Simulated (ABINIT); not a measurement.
**A GW run on P2Ir (P2_1/c) in ABINIT, with inputs changed**

A base run on P2Ir (P2_1/c), then changed inputs.

Calculated with ABINIT 10.8.3; LDA and many-body steps on it, plane waves.

Report form: the programs' logs are mostly left out.

## (1) The structure

It takes space group P2_1/c (No. 14, monoclinic). The conventional cell has a = 5.772 Å, b = 5.807 Å, c = 5.872 Å, α = 90.00°, β = 111.25°, γ = 90.00°. Nearest to P lie 1 P at 2.22 Å and 3 Ir at 2.41 to 2.42 Å. Nearest to P lie 1 P at 2.22 Å and 3 Ir at 2.33 to 2.35 Å. Ir has 6 P at 2.33 to 2.42 Å nearest. Farther neighbours are not listed.

The cell and positions are those that the Materials Project relaxed with its own functionals (PBE, PBE+U or r2SCAN), kept fixed. Spin-orbit coupling is left out unless a step names it.

## (2) Screening, 2×2×2 mesh, 167 bands, screening to 108.8 eV

This step: ABINIT 10.8.3; RPA screening on LDA, plane waves, norm-conserving pseudopotentials.

The RPA dielectric matrix is built and inverted for each q.

run.abi

```
acell 3*1.0 Angstrom
rprim 
  5.772335097500 0.000000000000 -0.000000000000
  0.000000000000 5.806731510000 0.000000000000
  -2.128499726500 0.000000000000 5.473140883600
ntypat 2
znucl 15 77
natom 12
typat 1 1 1 1 1 1 1 1 2 2 2 2
xred 
  0.158006700000 0.881881860000 0.870287720000
  0.841993300000 0.381881860000 0.629712280000
  0.841993300000 0.118118140000 0.129712280000
  0.158006700000 0.618118140000 0.370287720000
  0.334322990000 0.377205270000 0.188546390000
  0.665677010000 0.877205270000 0.311453610000
  0.665677010000 0.622794730000 0.811453610000
  0.334322990000 0.122794730000 0.688546390000
  0.271866410000 0.498830410000 0.791578690000
  0.728133590000 0.998830410000 0.708421310000
  0.728133590000 0.501169590000 0.208421310000
  0.271866410000 0.001169590000 0.291578690000
pp_dirpath "pseudos"
pseudos "P.upf, Ir.upf"
ecut 24
ngkpt 2 2 2
nshiftk 1
shiftk 0 0 0
kptopt 1
chksymbreak 0
istwfk *1
occopt 1
irdwfk 1
optdriver 3
nband 167
ecuteps 4
inclvkb 2
awtr 1
symchi 1
indata_prefix "in"
outdata_prefix "out"
tmpdata_prefix "tmp"
```

On the command line:

```bash
> OMP_NUM_THREADS=1 mpirun -n 4 abinit run.abi > log
```

Run time: 11 min. Hardware: 4 MPI ranks of Intel Xeon 6975P-C (Granite Rapids), shared host; peak memory 2.9 GiB.

Numbers from this step:

- ε∞ with local fields, on this mesh, along the program's q direction: 18.82
- the same without local fields: 19.99
- plasma frequency: 28.49 eV
- plane waves in the screening matrix: 465

Local fields lower ε∞ by 6 %. On a Γ-centred mesh this coarse the value itself is usually too large, while a short band sum pulls it down.

## (3) Base

The self-energy is evaluated for the states that the input lists, and the levels follow from it, in one-shot runs by the linearised quasiparticle equation.

This step: G0W0 on LDA, plane waves, norm-conserving pseudopotentials.

run.abi, as its differences from that of step 2:

```diff
@@ -33,8 +33,19 @@
 irdwfk 1
-optdriver 3
+optdriver 4
 nband 167
+gwcalctyp 0
+ecutsigx 24
+symsigma 1
+nkptgw 3
+kptgw 
+  0.5000000000 0.5000000000 0.5000000000
+  0.0000000000 0.0000000000 0.0000000000
+  0.0000000000 0.5000000000 0.5000000000
+bdgw 
+  53 56
+  53 56
+  53 56
 ecuteps 4
-inclvkb 2
-awtr 1
-symchi 1
+irdscr 1
+ppmodel 1
 indata_prefix "in"
```

Elapsed: 79 s, on 4 MPI ranks; peak memory 1.8 GiB.

This step gave:

```
G0W0 gap on the points computed              : 1.354 eV
starting gap on the mesh                     : 0.6207 eV
k of the valence top                         : 0, 0.5, 0.5
k of the conduction bottom                   : 0, 0, 0
Z at the valence top                         : 0.802
Z at the conduction bottom                   : 0.798
least direct G0W0 gap on the computed points : 2.153 eV
```

The gap on the mesh goes from 0.62 eV to 1.35 eV, a correction of +0.73 eV.

## (4) Smaller part of the screening matrix

run.abi, as its differences from that of step 3:

```diff
@@ -47,3 +47,3 @@
   53 56
-ecuteps 4
+ecuteps 1
 irdscr 1
```

The job ended after 12 s (4 MPI ranks; peak memory 1.4 GiB).

This step gave:

```yaml
g0w0_gap_on_the_points_computed: 1.229 eV
starting_gap_on_the_mesh: 0.6207 eV
k_of_the_valence_top: 0.5, 0.5, 0.5
k_of_the_conduction_bottom: 0, 0, 0
z_at_the_valence_top: 0.821
z_at_the_conduction_bottom: 0.817
least_direct_g0w0_gap_on_the_computed_points: 2.065 eV
```

## (5) Scissors in G

run.abi, as its differences from that of step 4:

```diff
@@ -47,5 +47,6 @@
   53 56
-ecuteps 1
+ecuteps 4
 irdscr 1
 ppmodel 1
+mbpt_sciss 0.5 eV
 indata_prefix "in"
```

Run time: 59 s. Hardware: 4 MPI ranks; peak memory 1.8 GiB; 3.9 min of CPU time.

Numbers from this step:

```yaml
g0w0_gap_on_the_points_computed: 1.393 eV
starting_gap_on_the_mesh: 0.6207 eV
k_of_the_valence_top: 0, 0.5, 0.5
k_of_the_conduction_bottom: 0, 0, 0
z_at_the_valence_top: 0.803
z_at_the_conduction_bottom: 0.8
least_direct_g0w0_gap_on_the_computed_points: 2.194 eV
```

## (6) No symmetry in the self-energy

run.abi, as its differences from that of step 5:

```diff
@@ -37,3 +37,3 @@
 ecutsigx 24
-symsigma 1
+symsigma 0
 nkptgw 3
@@ -50,3 +50,2 @@
 ppmodel 1
-mbpt_sciss 0.5 eV
 indata_prefix "in"
```

Elapsed: 67 s, on 4 MPI ranks; peak memory 1.8 GiB.

Numbers from this step:

* G0W0 gap on the points computed: 1.354 eV
* starting gap on the mesh: 0.6207 eV
* k of the valence top: 0, 0.5, 0.5
* k of the conduction bottom: 0, 0, 0
* least direct G0W0 gap on the computed points: 2.152 eV

Against G0W0 in ABINIT (2×2×2 mesh, 167 bands, screening to 108.8 eV, Godby-Needs plasmon pole), the gap moves by +0.000 eV.

## (7) Exchange cutoff

run.abi, as its differences from that of step 6:

```diff
@@ -36,4 +36,4 @@
 gwcalctyp 0
-ecutsigx 24
-symsigma 0
+ecutsigx 3.6
+symsigma 1
 nkptgw 3
```

It took 43 s on 4 MPI ranks; peak memory 1.6 GiB.

Numbers from this step:

```
G0W0 gap on the points computed              : 1.219 eV
starting gap on the mesh                     : 0.6207 eV
k of the valence top                         : 0, 0, 0
k of the conduction bottom                   : 0, 0, 0
Z at the valence top                         : 0.791
Z at the conduction bottom                   : 0.798
least direct G0W0 gap on the computed points : 1.219 eV
```

## (8) Broadening of the poles

run.abi, as its differences from that of step 7:

```diff
@@ -36,3 +36,3 @@
 gwcalctyp 0
-ecutsigx 3.6
+ecutsigx 24
 symsigma 1
@@ -50,2 +50,3 @@
 ppmodel 1
+zcut 0.5 eV
 indata_prefix "in"
```

Run time: 60 s. Hardware: 4 MPI ranks; peak memory 1.8 GiB; 4 min of CPU time.

This step gave:

| Property | Result |
| --- | --- |
| G0W0 gap on the points computed | 1.354 eV |
| starting gap on the mesh | 0.6207 eV |
| k of the valence top | 0, 0.5, 0.5 |
| k of the conduction bottom | 0, 0, 0 |
| least direct G0W0 gap on the computed points | 2.153 eV |

Against G0W0 in ABINIT (2×2×2 mesh, 167 bands, screening to 108.8 eV, Godby-Needs plasmon pole), the gap moves by +0.000 eV.

## (9) Point off the mesh

run.abi, as its differences from that of step 8:

```diff
@@ -38,11 +38,7 @@
 symsigma 1
-nkptgw 3
+nkptgw 1
 kptgw 
-  0.5000000000 0.5000000000 0.5000000000
-  0.0000000000 0.0000000000 0.0000000000
-  0.0000000000 0.5000000000 0.5000000000
+  0.137 0.291 0
 bdgw 
-  53 56
-  53 56
-  53 56
+  54 55
 ecuteps 4
@@ -50,3 +46,2 @@
 ppmodel 1
-zcut 0.5 eV
 indata_prefix "in"
```

Run time: 2.5 s. Hardware: 4 MPI ranks; peak memory 0.06 GiB.

The run stopped with an error after 2.5 s.

The program's words: k-point [ 1.3700E-01,  2.9100E-01,  0.0000E+00]  not in the list of k points treated in the preparatory SCF run. Change kptgw, or shiftk of previous run.

The fault put into this input: point off the mesh.

## (10) Screening cutoff above the file's

run.abi, as its differences from that of step 9:

```diff
@@ -38,8 +38,12 @@
 symsigma 1
-nkptgw 1
+nkptgw 3
 kptgw 
-  0.137 0.291 0
+  0.5000000000 0.5000000000 0.5000000000
+  0.0000000000 0.0000000000 0.0000000000
+  0.0000000000 0.5000000000 0.5000000000
 bdgw 
-  54 55
-ecuteps 4
+  53 56
+  53 56
+  53 56
+ecuteps 16
 irdscr 1
```

Wall time 61 s (4 MPI ranks); peak memory 1.8 GiB.

The run ended normally, though the input holds a fault or crude settings.

The fault put into this input: screening cutoff above the file's. It printed a gap of 1.35 eV, the value of the sound run: the program fell back on what its files hold, so an unchanged gap is no proof of convergence.

## (11) Side by side

Times are wall times on 4 MPI ranks of Intel Xeon 6975P-C (Granite Rapids), shared host, good to a factor of about two. A run's time includes the screening step that it read.

```tsv
run	mesh	bands	screening cutoff (eV)	DFT gap (eV)	gap on the mesh (eV)	direct (eV)	ε∞ used	time
base	2×2×2	167	108.8	0.621	1.354	2.153	18.82	12 min
smaller part of the screening matrix	2×2×2	167	27.2	0.621	1.229	2.065	18.82	11 min
scissors in G	2×2×2	167	108.8	0.621	1.393	2.194	18.82	12 min
no symmetry in the self-energy	2×2×2	167	108.8	0.621	1.354	2.152	18.82	12 min
exchange cutoff	2×2×2	167	108.8	0.621	1.219	1.219	18.82	12 min
broadening of the poles	2×2×2	167	108.8	0.621	1.354	2.153	18.82	12 min
```

## (12) Outcome

| Property | Result |
| --- | --- |
| base | 1.354 eV |
| smaller part of the screening matrix | 1.229 eV |
| scissors in G | 1.393 eV |
| no symmetry in the self-energy | 1.354 eV |
| exchange cutoff | 1.219 eV |
| broadening of the poles | 1.354 eV |
| known limits | not at the basis limit; no spin polarisation; d states lean on the start; no spin-orbit coupling; coarse k mesh |

**Reading.** Smaller part of the screening matrix: −0.125 eV against base (keys changed: ecuteps). Scissors in G: +0.039 eV against base (keys changed: mbpt_sciss). No symmetry in the self-energy: no change against base (keys changed: symsigma). Exchange cutoff: −0.135 eV against base (keys changed: ecutsigx). Broadening of the poles: no change against base (keys changed: zcut). Bands and cutoff are finite, so the gap is not at the basis limit. The miss can reach some tenths of an eV and take either sign; the mesh is an error of its own. In the G0W0 runs levels were corrected at 3 k points alone, so a gap called «on the mesh» is the least over those, and an edge elsewhere would be missed. The 2×2×2 mesh is coarse for this cell, which bears on the long-range parts of exchange and screening. The runs have no spin polarisation. For a closed low-spin shell that is the natural state; where a d or f shell is open it is a constraint, and the gap is then not the crystal's own. With d states at the gap, one-shot GW leans hard on its start. The many-body steps are scalar-relativistic: spin-orbit coupling is not in them.

[Paths, hosts, dates, memory and timing lines, banners, echoed tables and standing remarks are left out of the program output.]

[Logs are printed without paths, hosts, clocks, repeated set-up lines and the standing remarks that a program may print on its own settings, such as how far it seeks lower states.]

[Runs of the session that timed out or met a known fault of the program may be left out.]

[Hosts, paths, dates, database ids (printed as entryN), source tags and the programs' standing remarks are cut or masked in the printed files.]

[G0W0 gaps are taken among the corrected bands and points alone; a level outside them can change the order at an edge.]

[Where the unnamed code stands beside ABINIT at settings called matched, ABINIT's density can come from a denser mesh and the files from another edition; pairs whose starting gaps differed by over 0.03 eV were left out, so agreement reads better than it is.]
